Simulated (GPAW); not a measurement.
**CuI (Marshite): second-harmonic generation and kin**

Aim: the second-order susceptibility of CuI (Marshite), which has no centre of inversion. The cell comes from an older database entry, whose edges can differ from later determinations, mostly by under a per cent.

Calculated with GPAW 26.7.0; DFT, LDA, plane-wave PAW (GPAW data sets), scalar-relativistic, independent-particle second-harmonic generation.

The database entry behind the starting cell differs from later determinations by our own check (about 0.15 % long (mineral sample)), so it need not match the best structure at ambient conditions.

## 1. The starting structure

It takes space group F-43m (No. 216, cubic). Conventional cell: a = 6.063 Å, b = 6.063 Å, c = 6.063 Å, α = 90.00°, β = 90.00°, γ = 90.00°. I has 4 Cu at 2.63 Å nearest. Nearest to Cu lie 4 I at 2.63 Å. Farther neighbours and most contacts between anions are not listed.

## 2. Ground state

The self-consistent density comes first; it also tells whether there is a gap, which decides the occupations and the need for a Drude term.

This step: DFT, LDA, plane-wave PAW (GPAW data sets), scalar-relativistic, ground state (GPAW 26.7.0).

Contents of gs.py:

```python
from ase import Atoms
from ase.dft.bandgap import bandgap
from gpaw import GPAW, PW, FermiDirac

atoms = Atoms(['I', 'Cu'],
              cell=[[0.00000000, 3.03150000, 3.03150000],
                    [3.03150000, 0.00000000, 3.03150000],
                    [3.03150000, 3.03150000, 0.00000000]],
              scaled_positions=[[0.00000000, 0.00000000, 0.00000000],
                                [0.75000000, 0.75000000, 0.75000000]],
              pbc=[True, True, True])
atoms.calc = GPAW(mode=PW(450), xc='LDA', kpts={'size': (6, 6, 6), 'gamma': True},
                  occupations=FermiDirac(0.05), maxiter=150, txt='gs.txt')
print('energy (eV)', atoms.get_potential_energy())
print('Fermi level (eV)', atoms.calc.get_fermi_level())
print('valence electrons', atoms.calc.get_number_of_electrons())
print('gap (eV)', bandgap(atoms.calc, output=None)[0])
print('direct gap (eV)', bandgap(atoms.calc, direct=True, output=None)[0])
atoms.calc.write('gs.gpw')
```

Command:

```sh
$ OMP_NUM_THREADS=1 python gs.py
```

Numbers of over 12 decimals in the logs are rounded to 6 here.

Output:

```text
__  _  _
 | _ |_)|_||  |
 |__||  | ||/\| - 26.7.0

Versions:
  Python: 3.12.14
  ASE:    3.29.0
  Numpy:  2.5.5
  Scipy:  1.18.1
  Libxc:  7.0.0

Input parameters:
  mode=PW(ecut=450.000000),
  kpts=MonkhorstPack(size=(6, 6, 6), gamma=True),
  maxiter=150,
  occupations=Occupations(name='fermi-dirac', width=0.05, fixmagmom=False),
  xc=XC(name='LDA')

Diagonalizing LCAO Hamiltonian
Converting LCAO to pw mode

[...]
|          1 |         0.452 |     2.000 |
|          2 |         0.452 |     2.000 |
[...]
|         11 |         8.973 |     0.000 |
|         12 |         8.973 |     0.000 |

Gap: 0.954 eV
Transition (v -> c):
  (s=0, k=0, n=8, [0.00, 0.00, 0.00]) -> (s=0, k=0, n=9, [0.00, 0.00, 0.00])
No difference between direct/indirect transitions

--- standard output ---
energy (eV) -6.772137
Fermi level (eV) 4.597252
valence electrons 18.0
gap (eV) 0.954433
direct gap (eV) 0.954433
[key lines of the parts left out:]
Converged in 9 steps
Free energy:      -6.772138
dipole moment: (-27.689732, -27.689732, -27.689732)  # |e|*Ang
```

Run time: 4.8 s. Hardware: 1 thread of Arm Neoverse V2, shared host; peak memory 0.13 GiB.

Read-outs, printed or worked out from the files:

| Item | Value |
| --- | --- |
| energy | -6.772 eV |
| Fermi energy | 4.597 eV |
| gap on the k-mesh | 0.9544 eV |
| direct gap on the mesh | 0.9544 eV |
| electrons | 18 |

There is a gap, 0.95 eV on this mesh (points off the mesh can give less).

## 3. Momentum matrix elements

Second-order sums need momentum matrix elements between all pairs of bands on a mesh that isn't folded by the point group.

This step: DFT, LDA, plane-wave PAW (GPAW data sets), scalar-relativistic, bands at fixed density, momentum matrix elements (GPAW 26.7.0).

Contents of nlo.py:

```python
from ase.dft.bandgap import bandgap
from gpaw import GPAW, FermiDirac
from gpaw.nlopt.matrixel import make_nlodata

calc = GPAW('gs.gpw').fixed_density(kpts={'size': (8, 8, 8), 'gamma': True}, nbands=25, convergence={'bands': 19},
                                    occupations=FermiDirac(0.001), symmetry={'point_group': False, 'time_reversal': True}, txt='nlo.txt')
print('gap (eV)', bandgap(calc, output=None)[0])
print('direct gap (eV)', bandgap(calc, direct=True, output=None)[0])
print('top band over the Fermi level (eV)', min(calc.get_eigenvalues(kpt=k)[18] for k in range(len(calc.get_ibz_k_points()))) - calc.get_fermi_level())
calc.write('nlo.gpw', mode='all')
make_nlodata('nlo.gpw', ni=0, nf=19).write('mml.npz')
```

Command:

```sh
$ OMP_NUM_THREADS=1 python nlo.py
```

Output:

```text
Diagonalizing LCAO Hamiltonian
Converting LCAO to pw mode
convergence criteria:
- Maximum integral of absolute [eigenst]ate change: 4e-08 eV^2 / valence electron
maximum number of iterations: 150

SCF iterations
|iter     |      energy | eigst |  dens |
|iter:   1||             | +2.06 |       |
|iter:   2||             | +0.50 |       |
|iter:   3||             | -0.96 |       |
|iter:   4||             | -2.68 |       |
|iter:   5||             | -4.02 |       |
|iter:   6||             | -5.68 |       |
|iter:   7||             | -6.99 |       |
[...]
Versions:
  Python: 3.12.14
  ASE:    3.29.0
  Numpy:  2.5.5
  Scipy:  1.18.1
  Libxc:  7.0.0

Input parameters:
  mode=PW(ecut=450.000000),
  convergence={'bands': 19},
  gpts=array([21, 21, 21]),
  kpts=MonkhorstPack(size=(8, 8, 8), gamma=True),
  maxiter=150,
  nbands=25,
  occupations=Occupations(name='fermi-dirac', width=0.001, fixmagmom=False),
  parallel={},
  symmetry=Symmetry(point_group=False),
  xc=XC(name='LDA')

--- standard output ---
gap (eV) 0.954433
direct gap (eV) 0.954433
top band over the Fermi level (eV) 10.507685
At least 0.01 GB of memory is required on master.
Calculating momentum matrix elements for spin channel 0.
4.702411s |----------------------------------------| Time: 2.295s
```

The job ended after 99 s (1 thread; peak memory 0.36 GiB).

## 4. Second-harmonic generation

The second-order response, which needs sums over three bands.

This step: DFT, LDA, plane-wave PAW (GPAW data sets), scalar-relativistic, independent-particle second-harmonic generation (GPAW 26.7.0).

Contents of shg.py:

```python
import numpy as np
from gpaw.mpi import world
from gpaw.nlopt.basic import NLOData
from gpaw.nlopt.shg import get_shg

nlodata = NLOData.load('mml.npz', comm=world)
w = np.linspace(0.05, 6, 121)
for pol in ['xyz']:
    x = get_shg(nlodata, freqs=w, eta=0.1, pol=pol, eshift=0, gauge='lg', out_name=f'shg_{pol}.npy')
    np.savetxt(f'shg_{pol}.txt', np.c_[w, x[1].real * 1e12, x[1].imag * 1e12], fmt='%.5g', header='eV, Re and Im chi(2) in pm/V')
```

Command:

```sh
$ OMP_NUM_THREADS=1 python shg.py
```

Output:

```text

--- standard output ---
Calculating SHG spectrum (in 1 cores).
Calculation in the lg gauge for element xyz.
At least 25.78 MB of memory is required.
16.433735s |----------------------------------------| Time: 8.167s
```

Run time: 8.8 s. Hardware: 1 thread; peak memory 0.1 GiB.

This step gave:

| Quantity | Value |
| --- | --- |
| largest chi(2) component at low energy | 47.22 pm/V |
| largest chi(2) at a resonance | 343.2 pm/V |

Sum at mesh points, not converged in k. |χ(2)(−2ω;ω,ω)|, xyz against pump photon energy:

| pump photon energy (eV) | \|χ(2)(−2ω;ω,ω)\|, xyz (pm/V) |
| --- | --- |
| 0.2 | 50.8 |
| 0.4 | 65.6 |
| 0.6 | 37.0 |
| 0.8 | 62.6 |
| 1.0 | 47.4 |
| 1.2 | 102 |
| 1.4 | 98.2 |
| 1.6 | 132 |
| 1.8 | 121 |
| 2.0 | 118 |
| 2.2 | 160 |
| 2.4 | 90.7 |
| 2.6 | 121 |
| 2.8 | 103 |
| 3.0 | 198 |
| 3.2 | 199 |
| 3.4 | 55.0 |
| 3.6 | 171 |
| 3.8 | 154 |
| 4.0 | 135 |
| 4.2 | 124 |
| 4.4 | 5.90 |
| 4.6 | 26.7 |
| 4.8 | 30.5 |
| 5.0 | 5.47 |
| 5.2 | 9.18 |
| 5.4 | 16.7 |
| 5.6 | 30.9 |
| 5.8 | 24.1 |
| 6.0 | 19.8 |

## 5. What came out

| Item | Value |
| --- | --- |
| largest chi(2) component at low energy (second-harmonic generation, xyz) | 47.2 pm/V |

What this shows: The largest component at low energy is 47.2 pm/V; the highest resonance of the components run reaches 343 pm/V on the program's fine grid, a height that hangs on mesh and broadening. Heights and fine structure depend on the k-mesh and the broadening typed. These are independent-particle sums without local fields or excitons, and a gap that is too small makes χ(2) too large. Spin-orbit coupling is left out although heavy atoms are present. Second-order sums converge slowly in k, and this mesh is coarse, so single components can be off by a large factor. Besides steps told in other documents, this task had 2 runs with a known fault of program or setting; those not told in a step above aren't shown.

[Machine, clock and banner lines and Python warnings are left out of the logs.]

[Logs are printed without paths, hosts, clocks, repeated set-up lines and the standing remarks that a program may print on its own settings, such as how far it seeks lower states.]

[Hosts, paths, dates, database ids (printed as entryN), source tags and the programs' standing remarks are cut or masked in the printed files.]
